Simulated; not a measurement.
# ZnS2 (Pa-3): how G0W0 depends on its starting point

How much of the starting functional survives in the G0W0 gap of ZnS2 (Pa-3)?

Method: G0W0 on several functionals, plane waves, PAW.

In doubt: masses and optical values from hybrid runs of this build are listed as unsure (steps 3, 4), which bears on the screening that GW takes from such a start.

## 1. The structure

It takes space group Pa-3 (No. 205, cubic). The conventional cell has a = 5.945 Å, b = 5.945 Å, c = 5.945 Å, α = 90.00°, β = 90.00°, γ = 90.00°. Zn has 6 S at 2.52 Å nearest. Nearest to S lie 1 S at 2.06 Å and 3 Zn at 2.52 Å. Farther neighbours and most contacts between anions are not listed.

The cell and positions are those that the Materials Project relaxed with its own functionals (PBE, PBE+U or r2SCAN), kept fixed. The default PAW set here is soft_2. Its files were made with PBE.

## 2. G0W0 on LDA

G0W0 replaces the xc potential by the self-energy, built once from these orbitals. Only a window of levels is corrected, while the sums run over the empty bands that the input names.

This step: G0W0 on LDA, plane waves, PAW.

input.yaml reads:

```yaml
crystal:
  lattice:
    - [5.94543046, 0.0, 0.0]
    - [0.0, 5.94543046, 0.0]
    - [0.0, 0.0, 5.94543046]
  atoms:
    - { symbol: Zn, position: [0.5, 0.5, 0.0] }
    - { symbol: Zn, position: [0.5, 0.0, 0.5] }
    - { symbol: Zn, position: [0.0, 0.5, 0.5] }
    - { symbol: Zn, position: [0.0, 0.0, 0.0] }
    - { symbol: S, position: [0.10024639, 0.89975361, 0.39975361] }
    - { symbol: S, position: [0.89975361, 0.39975361, 0.10024639] }
    - { symbol: S, position: [0.39975361, 0.10024639, 0.89975361] }
    - { symbol: S, position: [0.60024639, 0.60024639, 0.60024639] }
    - { symbol: S, position: [0.89975361, 0.10024639, 0.60024639] }
    - { symbol: S, position: [0.10024639, 0.60024639, 0.89975361] }
    - { symbol: S, position: [0.60024639, 0.89975361, 0.10024639] }
    - { symbol: S, position: [0.39975361, 0.39975361, 0.39975361] }
kpoints:
  mp_grid: { grid: [2, 2, 2] }
hamiltonian:
  xc: lda
scf:
  occupations: { method: fixed }
gw:
  n_empty_bands: 448
  ecut_chi: 96
  qp_bands: [v4, c4]
  qp_kpoints: band_edges
  screening: { model: contour_deformation }
```

Run with:

```
dft run input.yaml --threads 24 --pin off --max-ram 82944MiB --backend cuda --events-out ev --progress --plain --runs-dir out --devices 1 --max-vram 78GiB
```

Numbers of over 12 decimals in the logs are rounded to 6 here.

What it wrote:

```text
GPUs: using 1 of 1 available (devices: 1).
Engine: dft, aarch64-unknown-linux-gnu
Pseudopotentials: kind: paw
Pseudopotential: Zn, paw, valence charge 12, recommended cutoff 420 eV (normal), Zn.paw
Pseudopotential: S, paw, valence charge 6, recommended cutoff 420 eV (normal), S.paw
Functional definition: SPW92
  exchange = slater_x
  correlation = pw_c
device memory: the entry about to start is reckoned to put 4.0 GiB on a device that reports 172.3 GiB free (of which the cap on the GPU budget leaves the run 78.0 GiB)
GPU FFT provider: cuFFT
GPU libraries: cuBLAS 13.8.1, cuFFT 12.4.0, cuSOLVER 12.3.2
GPU matrix products: emulated (plane waves: as basis.precision tells), large ones in fixed point in workspaces of 1.00 GiB
Crystal: 12 atoms, lattice volume = 210.160 Å³
Basis set: ecut = 420 eV, 4067 PW (Γ)
Bands: 60, of which v1, the nominal top of the filled ones, is band 48 counted from 1 (47 counted from 0)
Symmetry: 24 space group operations
Space group: Pa-3 (ITA 205), of the structure as read, at distance tolerance 5.9e-5 Å
k-points: 4 of 8
Non-local potential: Zn, projectors of the file, l = 0: 2, l = 1: 2, l = 2: 3, l = 3: 1
Non-local potential: S, projectors of the file, l = 0: 2, l = 1: 2, l = 2: 2
PAW form: soft (Blöchl's): semilocal exchange-correlation on the pseudo side does not see the compensation charge
PAW frozen core: Zn, regenerated for the run's functional, and the local potential with it (the file was generated under x = pbe(κ = 0.804, μ = 0.219515), c = pbe(β = 0.066725))
PAW frozen core: S, regenerated for the run's functional, and the local potential with it (the file was generated under x = pbe(κ = 0.804, μ = 0.219515), c = pbe(β = 0.066725))
PAW one-centre angular grid: Zn, 590 points (default); XC on 64 Gauss nodes
PAW one-centre angular grid: S, 110 points (default); XC on 64 Gauss nodes
Initial density: superposition of atomic densities (neutral atoms: chi_scale 0, normalization atom), corrected by the library's trained network
Initial wavefunctions: pseudopotential atomic-orbital guess
GPU buffer pool allocated for 64000 grid points (all kernels)
GPU transforms: local potential and band sums: pruned to the plane-wave sphere, on 40×40×40
Functional: x = slater, c = lda
SCF iter   1: F=—  HF=-19946.332267 eV  |F-HF|=—  |Δ(HF+E_count)|=         —  Δρ=6.79e-3  dr2=8.00e-2  ethr=1.77e-3  ⟨swp⟩=5.2  Hψ=939  notcnv=0  defer=34
preconditioner: auto → Resta (q_TF=auto, 2.394 Å⁻¹)  ε∞=7.1  [insulator: Δε(μ)=1.618 eV  Ē_g=10.195 eV  n_scr=56 (ndim 8)  ℏωp=25.1 eV  f_vac=0.000  ε∞_Penn≈7.1]
SCF iter   2: F=—  HF=-19946.312530 eV  |F-HF|=—  |Δ(HF+E_count)|=   1.97e-2  Δρ=3.30e-3  dr2=2.21e-2  ethr=8.33e-5  ⟨swp⟩=3.0  Hψ=464  notcnv=0  defer=36
SCF iter   3: F=—  HF=-19946.308380 eV  |F-HF|=—  |Δ(HF+E_count)|=   4.15e-3  Δρ=2.00e-3  dr2=4.01e-3  ethr=2.30e-5  ⟨swp⟩=2.5  Hψ=394  notcnv=0  defer=36
SCF iter   4: F=—  HF=-19946.305828 eV  |F-HF|=—  |Δ(HF+E_count)|=   2.55e-3  Δρ=3.45e-4  dr2=1.47e-4  ethr=4.18e-6  ⟨swp⟩=2.0  Hψ=389  notcnv=0  defer=33
SCF iter   5: F=—  HF=-19946.305835 eV  |F-HF|=—  |Δ(HF+E_count)|=   7.35e-6  Δρ=5.41e-5  dr2=6.53e-6  ethr=1.53e-7  ⟨swp⟩=2.8  Hψ=417  notcnv=0  defer=23
SCF iter   6: F=—  HF=-19946.305837 eV  |F-HF|=—  |Δ(HF+E_count)|=   1.05e-6  Δρ=1.81e-5  dr2=7.22e-7  ethr=6.80e-9  ⟨swp⟩=2.0  Hψ=393  notcnv=0  defer=23
SCF iter   7: F=-19946.305837 eV  HF=-19946.305837 eV  |F-HF|=1.80e-9  |Δ(HF+E_count)|=   1.91e-7  Δρ=2.95e-6  dr2=1.77e-8  ethr=1.04e-10  ⟨swp⟩=11.8  Hψ=931  notcnv=0
SCF 1 converged in 7 iterations: F = -19946.305837 eV  dr2 = 1.77e-8
  greatest PAW one-centre occupation: 0.989 electrons in one spin orbital (limit 2), on the Zn atom at site 2 (counted from 0), in its partial waves of l = 2
device memory: the entry about to start is reckoned to put 5.0 GiB (of the 5.1 GiB reckoned in all, the device holds 0.1 GiB already) on a device that reports 171.6 GiB free (of which the cap on the GPU budget leaves the run 77.9 GiB)
NSCF: frozen V_eff on 4 k-points
the band table was solved once the SCF had ended and its energy, with any forces and stress, was formed, with the checks that follow a solve (881 applications of the Hamiltonian). They found nothing against the state; the energy, forces and stress were not computed again (output.eigenvalues in the input reference)
device memory: the entry about to start is reckoned to put 6.8 GiB on a device that reports 177.0 GiB free (of which the cap on the GPU budget leaves the run 78.0 GiB)
NSCF: frozen V_eff on 4 k-points
G₀W₀ screening: q 1/4
[... further progress lines ...]
SCF converged after 7 iterations
Free energy (F): -19946.305837 eV
Harris-Foulkes:  -19946.305837 eV  (|F-HF|=1.80e-9)
Internal energy: -19946.305837 eV  (E = F + TS)
E sigma→0 (E₀):  -19946.305837 eV
Fermi energy:    7.937155 eV
--- Per-component energies (eV) ---
  E_band       = 116.685207
  E_kinetic    = 1383.925104
  E_local      = -8192.238953  (includes V_loc(G=0)·N_el)
  E_nonlocal   = 2712.152437
  E_hartree    = 3389.050882
  E_xc         = -1309.804059
  E_vxc        = -913.452817  (∫ρ·V_xc dr)
  E_paw        = -11584.323699  (= ΣΔE_a)
  E_vpaw       = -1651.799791  (= ΣTr[D̂ρ^β])
  E_aug_tail   = -0.001438  (compensation charges beyond the density's cutoff)
  E_ewald      = -6352.520257
  E_core_change = 7.454146  (= ΣΔE_core)
  E_smearing   = -0.000000  (= −TS)
  E_closure    = 0.000000  (closes the sum)
  Σ components = -19946.305837   (vs F -19946.305837, Δ=0.00e0)
--- Band table (eV) ---
  k-point 0: bands = [... 44 lower, 7.2139, 7.2139, 7.9372, 7.9372, 9.5717, 10.0776, 10.7091, 10.7091, ... 8 higher]
  k-point 1: bands = [... 44 lower, 6.1030, 6.1030, 7.7150, 7.7150, 9.7446, 9.7446, 9.8002, 9.8002, ... 8 higher]
  k-point 2: bands = [... 44 lower, 6.2640, 6.2640, 6.2640, 6.2640, 9.6002, 9.6002, 9.6002, 9.6002, ... 8 higher]
  k-point 3: bands = [... 44 lower, 5.5703, 5.5703, 5.5703, 5.5703, 9.7672, 9.7672, 9.7672, 9.7672, ... 8 higher]
--- G₀W₀: contour deformation, 6 samples at zero and on the imaginary axis and 1 off it, 8 q-points, 448 empty bands' worth ---
  eigenvalues of the whole cell's RPA ε∞ on this k-mesh (on a slab, of 1 + 4πα/V) = 9.6574, 9.6574, 9.6574; static W/v taken at q = 0 is 0.103547
  gw.qp_kpoints: band_edges: 4 of 4 stored k-points solved, in 1 pass; an edge of the gap read off the rows below is read off those points alone
    ik  band        ε_KS         Σx   Σc(E_QP)       V_xc       Z   E_QP_lin       E_QP  E_QP is
     0    45      7.2139   -21.1991     2.4942   -18.3129  0.7523     6.8192     6.8219  root
     0    46      7.2139   -21.1991     2.4942   -18.3129  0.7523     6.8192     6.8219  root
     0    47      7.9372   -21.7102     2.3941   -18.9695  0.7548     7.5888     7.5905  root
     0    48      7.9372   -21.7102     2.3941   -18.9695  0.7548     7.5888     7.5905  root
     0    49      9.5717    -8.6448    -4.4928   -13.8342  0.7569    10.2779    10.2682  root
     0    50     10.0776   -10.7043    -4.6234   -16.1628  0.7713    10.9251    10.9126  root
     0    51     10.7091   -10.2869    -4.9189   -15.9788  0.7296    11.4919    11.4820  root
     0    52     10.7091   -10.2869    -4.9189   -15.9788  0.7296    11.4919    11.4820  root
     1    45      6.1030   -20.5287     2.6889   -17.4775  0.7478     5.7382     5.7408  root
     1    46      6.1030   -20.5287     2.6889   -17.4775  0.7478     5.7382     5.7408  root
     1    47      7.7150   -20.9845     2.3024   -18.3555  0.7544     7.3868     7.3884  root
     1    48      7.7150   -20.9845     2.3024   -18.3555  0.7544     7.3868     7.3884  root
     1    49      9.7446   -10.1632    -4.3879   -15.2373  0.7607    10.4399    10.4307  root
     1    50      9.7446   -10.1632    -4.3879   -15.2373  0.7607    10.4399    10.4307  root
     1    51      9.8002    -9.7946    -4.3864   -14.8514  0.7592    10.4796    10.4705  root
     1    52      9.8002    -9.7946    -4.3864   -14.8514  0.7592    10.4796    10.4705  root
     2    45      6.2640   -20.4540     2.6243   -17.4656  0.7396     5.9030     5.8999  root
     2    46      6.2640   -20.4540     2.6243   -17.4656  0.7396     5.9030     5.8999  root
     2    47      6.2640   -20.4540     2.6243   -17.4656  0.7396     5.9030     5.8999  root
     2    48      6.2640   -20.4540     2.6243   -17.4656  0.7396     5.9030     5.8999  root
     2    49      9.6002    -9.7819    -4.3206   -14.7880  0.7661    10.2941    10.2858  root
     2    50      9.6002    -9.7819    -4.3206   -14.7880  0.7661    10.2941    10.2858  root
     2    51      9.6002    -9.7819    -4.3206   -14.7880  0.7661    10.2941    10.2858  root
     2    52      9.6002    -9.7819    -4.3206   -14.7880  0.7661    10.2941    10.2858  root
     3    45      5.5703   -17.4504     2.5301   -14.5785  0.7401     5.2253     5.2285  root
     3    46      5.5703   -17.4504     2.5301   -14.5785  0.7401     5.2253     5.2285  root
     3    47      5.5703   -17.4504     2.5301   -14.5785  0.7401     5.2253     5.2285  root
     3    48      5.5703   -17.4504     2.5301   -14.5785  0.7401     5.2253     5.2285  root
     3    49      9.7672    -9.5993    -4.3096   -14.6200  0.7705    10.4873    10.4783  root
     3    50      9.7672    -9.5993    -4.3096   -14.6200  0.7705    10.4873    10.4783  root
     3    51      9.7672    -9.5993    -4.3096   -14.6200  0.7705    10.4873    10.4783  root
     3    52      9.7672    -9.5993    -4.3096   -14.6200  0.7705    10.4873    10.4783  root
```

Run time: 3.2 s. Hardware: 1 × NVIDIA GB200 (shared by 2 runs) with 24 threads of Arm Neoverse V2, shared host; peak memory 1.5 GiB; 5.8 s of CPU time.

In the SCF lines HF is the Harris–Foulkes energy and dr2 the Hartree energy of the density residual, in eV; the loop may stop once dr2 is under the threshold and the program's other checks hold. Hψ counts applications of the Hamiltonian.

Numbers from this step:

| Item | Value |
| --- | --- |
| bands summed | 496 |
| RPA ε∞ on this mesh (eigenvalues) | 9.657, 9.657, 9.657 |
| plane waves in the screening matrix | 461 |
| q-points in the mesh | 8 |
| G0W0 gap on the mesh | 2.678 eV |
| k of the valence top | 0, 0, 0 |
| k of the conduction bottom | 0, 0, 0 |
| starting gap on the mesh | 1.635 eV |
| Z at the valence top | 0.7548 |
| Z at the conduction bottom | 0.7569 |
| least direct G0W0 gap on the computed points | 2.678 eV |

The gap on the mesh goes from 1.63 eV to 2.68 eV, a correction of +1.04 eV. Between the two edge states, bare exchange in place of the xc potential would open the gap by 7.93 eV, and correlation takes back 6.89 eV.

## 3. G0W0 on HSE06

The same correction from a different start measures what one shot leaves open.

This step: G0W0 on HSE06, plane waves, PAW.

input.yaml: that of step 2 with these lines changed.

```diff
@@ -21,3 +21,3 @@
 hamiltonian:
-  xc: lda
+  xc: hse06
 scf:
```

What it wrote:

```text
GPUs: using 1 of 1 available (devices: 1).
[...]
davidson cushion auto → on  (no smearing: the cushion is to keep the highest requested band from converging to the state above it; pin scf.eigensolver.cushion to override)
[...]
Crystal: 12 atoms, lattice volume = 210.160 Å³
Basis set: ecut = 420 eV, 4067 PW (Γ)
Bands: 60, of which v1, the nominal top of the filled ones, is band 48 counted from 1 (47 counted from 0)
[... 1 set-up line as in the run before ...]
[...]
k-points: 4 of 8
[...]
SCF iter   1: F=—  HF=-20496.937046 eV  |F-HF|=—  |Δ(HF+E_count)|=         —  Δρ=2.36e-3  dr2=7.47e-3  ethr=1.77e-3  ⟨swp⟩=10.0  Hψ=1228  notcnv=0
[...]
SCF iter   2: F=—  HF=-20496.939870 eV  |F-HF|=—  |Δ(HF+E_count)|=   2.82e-3  Δρ=1.24e-3  dr2=2.15e-3  ethr=7.79e-6  ⟨swp⟩=5.8  Hψ=951  notcnv=0  defer=1
[...]
SCF iter   4: F=-20496.939792 eV  HF=-20496.939743 eV  |F-HF|=4.87e-5  |Δ(HF+E_count)|=   3.80e-4  Δρ=1.40e-4  dr2=1.98e-5  ethr=2.50e-8  ⟨swp⟩=3.5  Hψ=1216  notcnv=0
eigensolver tolerance schedule: the retry pair's looser diagonalisation over-reported the residual by 0.21 of it (diagonalisation noise at 0.23 of the residual, at the tolerance the schedule requests for it); recorded, not acted on — ethr = c·dr2/N_el stays at c = 1.0e-1
SCF 1 stopped early in 4 iterations: F = -20496.939792 eV  dr2 = 1.98e-5
[...]
Frozen-core exchange: fock
SCF iter   1: F=—  HF=-20501.803594 eV  |F-HF|=—  |Δ(HF+E_count)|=         —  Δρ=1.88e-2  dr2=3.72e-1  ethr=2.07e-7  ⟨swp⟩=9.0  Hψ=1742  notcnv=0
[...]
hybrid outer 1: dexx = +6.581e-2 eV, tail = 1.75e-4 eV
[...]
SCF 3 converged in 4 iterations: F = -20501.731130 eV  dr2 = 1.44e-8
[...]
hybrid outer 2: dexx = +4.468e-6 eV, tail = 9.69e-8 eV, Δε = 2.77e-3 eV (about 7.85e-5 eV left of the loop's levels)
[...]
k-point 2: bands = [... 44 lower, 5.8070, 5.8070, 5.8070, 5.8070, 10.4677, 10.4677, 10.4677, 10.4677, ... 2 higher]
  k-point 3: bands = [... 44 lower, 5.1057, 5.1057, 5.1057, 5.1057, 10.6777, 10.6777, 10.6777, 10.6777, ... 2 higher]
  guard bands above this table: 6 of the run's 60 bands. The solve was not asked for them (output.publish_guard_bands: true or output.eigenvalues: true publishes all)
[...]
0    45      6.7733   -20.5753     2.2775   -18.1704  0.7893     6.6457     6.6459  root
     0    46      6.7733   -20.5753     2.2775   -18.1704  0.7893     6.6457     6.6459  root
     0    47      7.5148   -21.1546     2.2164   -18.8473  0.7909     7.4239     7.4240  root
     0    48      7.5148   -21.1546     2.2164   -18.8473  0.7909     7.4239     7.4240  root
     0    49     10.4153    -8.2681    -4.1478   -12.7241  0.7950    10.7245    10.7235  root
     0    50     11.1808   -10.0663    -4.3877   -14.7466  0.8045    11.4742    11.4734  root
     0    51     11.6729    -9.8947    -4.5103   -14.7687  0.7782    12.0384    12.0365  root
     0    52     11.6729    -9.8947    -4.5103   -14.7687  0.7782    12.0384    12.0365  root
[...]
3    49     10.6777    -8.9290    -4.0717   -13.2858  0.8046    10.9636    10.9628  root
     3    50     10.6777    -8.9290    -4.0717   -13.2858  0.8046    10.9636    10.9628  root
     3    51     10.6777    -8.9290    -4.0717   -13.2858  0.8046    10.9636    10.9628  root
     3    52     10.6777    -8.9290    -4.0717   -13.2858  0.8046    10.9636    10.9628  root
```

Wall time 12 s (1 × NVIDIA GB200 (shared by 2 runs) with 24 threads); peak memory 1.7 GiB; 36 s of CPU time.

Numbers from this step:

```yaml
bands_summed: 496
rpa_eps_infinity_on_this_mesh_eigenvalues: 6.241, 6.241, 6.241
plane_waves_in_the_screening_matrix: 461
q_points_in_the_mesh: 8
g0w0_gap_on_the_mesh: 3.299 eV
k_of_the_valence_top: 0, 0, 0
k_of_the_conduction_bottom: 0, 0, 0
starting_gap_on_the_mesh: 2.900 eV
z_at_the_valence_top: 0.7909
z_at_the_conduction_bottom: 0.7950
least_direct_g0w0_gap_on_the_computed_points: 3.299 eV
```

Against the run with 2×2×2 mesh, 448 empty bands, screening to 96 eV on LDA, the gap moves by +0.62 eV, while the start moved by +1.27 eV.

## 4. G0W0 on PBE0

This step: G0W0 on PBE0, plane waves, PAW.

input.yaml: that of step 3 with these lines changed.

```diff
@@ -21,3 +21,3 @@
 hamiltonian:
-  xc: hse06
+  xc: pbe0
 scf:
```

What it wrote:

```text
GPUs: using 1 of 1 available (devices: 1).
[...]
Crystal: 12 atoms, lattice volume = 210.160 Å³
Basis set: ecut = 420 eV, 4067 PW (Γ)
Bands: 60, of which v1, the nominal top of the filled ones, is band 48 counted from 1 (47 counted from 0)
[... 1 set-up line as in the run before ...]
[...]
k-points: 4 of 8
[...]
0    50     11.5229   -10.0623    -4.2838   -14.4054  0.8163    11.5822    11.5821  root
     0    51     12.0501    -9.8784    -4.3800   -14.3814  0.7934    12.1733    12.1731  root
     0    52     12.0501    -9.8784    -4.3800   -14.3814  0.7934    12.1733    12.1731  root
[...]
3    49     11.0252    -8.9087    -3.9677   -12.9185  0.8171    11.0673    11.0673  root
     3    50     11.0252    -8.9087    -3.9677   -12.9185  0.8171    11.0673    11.0673  root
     3    51     11.0252    -8.9087    -3.9677   -12.9185  0.8171    11.0673    11.0673  root
     3    52     11.0252    -8.9087    -3.9677   -12.9185  0.8171    11.0673    11.0673  root
```

Run time: 12 s. Hardware: 1 × NVIDIA GB200 (shared by 2 runs) with 24 threads; peak memory 1.7 GiB; 36 s of CPU time.

Numbers from this step:

```yaml
bands_summed: 496
rpa_eps_infinity_on_this_mesh_eigenvalues: 5.646, 5.646, 5.646
plane_waves_in_the_screening_matrix: 461
g0w0_gap_on_the_mesh: 3.509 eV
k_of_the_valence_top: 0, 0, 0
k_of_the_conduction_bottom: 0, 0, 0
starting_gap_on_the_mesh: 3.629 eV
least_direct_g0w0_gap_on_the_computed_points: 3.509 eV
```

Against the run with 2×2×2 mesh, 448 empty bands, screening to 96 eV on HSE06, the gap moves by +0.21 eV, while the start moved by +0.73 eV.

## 5. Side by side

All on the 2×2×2 mesh with 448 empty bands and screening to 96 eV. Times are wall times on 1 × NVIDIA GB200 (shared by 2 runs) with 24 threads of Arm Neoverse V2, shared host, good to a factor of about two.

| start | starting gap (eV) | shift (eV) | G0W0 gap (eV) | RPA ε∞ (harmonic mean) | Z (valence, conduction) | time |
| --- | --- | --- | --- | --- | --- | --- |
| LDA | 1.63 | +1.04 | 2.68 | 9.66 | 0.75, 0.76 | 3.2 s |
| HSE06 | 2.90 | +0.40 | 3.30 | 6.24 | 0.79, 0.80 | 12 s |
| PBE0 | 3.63 | −0.12 | 3.51 | 5.65 | 0.80, 0.81 | 12 s |

How the two edges are built up, in eV (the quasiparticle level is the starting level plus Σx plus Σc less Vxc):

| run | edge | start | Σx | Σc | Vxc | Z | QP |
| --- | --- | --- | --- | --- | --- | --- | --- |
| LDA | valence top | 7.94 | -21.71 | 2.39 | -18.97 | 0.75 | 7.59 |
| LDA | conduction bottom | 9.57 | -8.64 | -4.49 | -13.83 | 0.76 | 10.27 |
| HSE06 | valence top | 7.51 | -21.15 | 2.22 | -18.85 | 0.79 | 7.42 |
| HSE06 | conduction bottom | 10.42 | -8.27 | -4.15 | -12.72 | 0.80 | 10.72 |
| PBE0 | valence top | 7.15 | -21.16 | 2.13 | -19.22 | 0.80 | 7.33 |
| PBE0 | conduction bottom | 10.77 | -8.24 | -4.04 | -12.34 | 0.81 | 10.84 |

For a hybrid start, Vxc holds its share of exact exchange.

## 6. What came out

- G0W0@LDA: 2.68 eV (start 1.63 eV)
- G0W0@HSE06: 3.30 eV (start 2.90 eV)
- G0W0@PBE0: 3.51 eV (start 3.63 eV)
- known limits: not at the basis limit; coarse k mesh

In words: The starting gaps span 1.99 eV and the G0W0 gaps 0.83 eV. Between LDA and PBE0, 0.83 eV of the 1.99 eV survives, 42 %. PBE0 screens less than LDA (ε∞ 5.65 against 9.66). Of the 0.83 eV by which its G0W0 gap is higher, the correlation part gives +0.72 eV, and exchange with the one-particle terms, which follow the orbitals, +0.11 eV. On PBE0 the correction is negative: that start lies above its own G0W0 value. The smallest correction, −0.12 eV, is on PBE0, the start nearest to reproducing itself. Bands and cutoff are finite, so the gap is not at the basis limit. The miss can reach some tenths of an eV and take either sign; the mesh is an error of its own. The 2×2×2 mesh is coarse for this cell (its supercell is 12 Å along the shortest edge). The RPA ε∞ on it, from the LDA start, is 9.66; such meshes misread the long-range screening, most where the gap is narrow. The program warns that the mesh is coarse for exact exchange, which bears on the hybrid start's gap.

[Paths, hosts, dates, memory and timing lines, banners, echoed tables and standing remarks are left out of the program output.]

[Logs are printed without paths, hosts, clocks, repeated set-up lines and the standing remarks that a program may print on its own settings, such as how far it seeks lower states.]

[Runs of the session that timed out or met a known fault of the program may be left out.]

[Cells called generated may have been cut or substituted from an entry of the Crystallography Open Database or the Materials Project.]

[Hosts, paths, dates, database ids (printed as entryN), source tags and the programs' standing remarks are cut or masked in the printed files.]
